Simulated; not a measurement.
# Be, mode at Γ of 184.1i cm⁻¹, pattern of space group no. 58: energy from the parent against largest atomic shift, fitted and tested on a withheld row

System: Be, mode at Γ of 184.1i cm⁻¹, pattern of space group no. 58, 4 Be in the cell. Cell as run: a = 3.744, b = 3.744, c = 2.276 Å, angles 90.0, 90.0, 90.0°, 4 atoms. From the study “What Be (P4_2/mnm, 4 atoms in the cell) distorts into”.

Method: DFT PBEsol, scalar-relativistic, plane waves, norm-conserving pseudopotentials. Settings shared by all rows: cutoff 1197.3 eV, Methfessel-Paxton occupations, smearing width 0.2 eV. Each path keeps the symmetry of its pattern, so a lower phase may lie along a pattern not tried. A phonon run warned that its eigensolver left some bands unconverged in a pass.

The table, with one value held back:

```csv
largest atomic shift (Å),energy from the parent (meV/atom)
0,0.00
0.04,-0.88
0.08,-3.55
0.14,?
0.22,-8.79
0.32,34.91
```

Q: What energy from the parent should the row at largest atomic shift = 0.14 Å hold? Fit a suitable law to the other rows.

**Law.** Measured from the parent, where it is zero, the energy is expanded in even powers of the amplitude, as for a mode whose two signs are alike. In symbols, E = c2 u² + c4 u⁴ + c6 u⁶, with energy from the parent in meV/atom.

**Fit.** Least squares on 4 rows gives c2 = -605.209, c4 = 8314.66 and c6 = 9031.81.

```
largest atomic shift (Å)  computed     fit  computed − fit
                    0.04     -0.88  -0.947           0.067
                    0.08     -3.55  -3.530          -0.020
                    0.22     -8.79  -8.790           0.000
                    0.32     34.91  34.910           0.000
```

The quadratic term is negative, so the parent is unstable along this mode; the fit's minimum lies at u = 0.186 Å, 10.6 meV/atom down.

**Prediction.** At largest atomic shift = 0.14 Å the law predicts -8.600 meV/atom. The computed value is -9.29 meV/atom, 0.690 below the prediction (8.0 % of it). The row lies between fitted rows, so this is an interpolation.

So the prediction fails: the law follows the fitted rows but not this one.

Wall times in the study that this comes from, which may hold more runs than are used here (PBEsol, Be, 4 atoms, cutoff 1197.3 eV), all on 4 threads of Arm Neoverse V1, shared host:

| run | k-mesh | q-mesh | runs | wall time |
| --- | --- | --- | --- | --- |
| SCF | 6×6×8 | – | 1 | 1 s |
| cell relaxation | 12×12×18 | – | 1 | 26 s |
| cell relaxation | 12×12×20 | – | 1 | 32 s |
| SCF | 12×12×20 | – | 8 | 5.5 to 11 s each |
| DFPT phonons | 12×12×20 | – | 1 | 76 s |
| DFPT phonons | 12×12×20 | 2×2×2 | 1 | 4 min |

[Logs are printed without paths, hosts, clocks, repeated set-up lines and the standing remarks that a program may print on its own settings, such as how far it seeks lower states.]

[Hosts, paths, dates, database ids (printed as entryN), source tags and the programs' standing remarks are cut or masked in the printed files.]
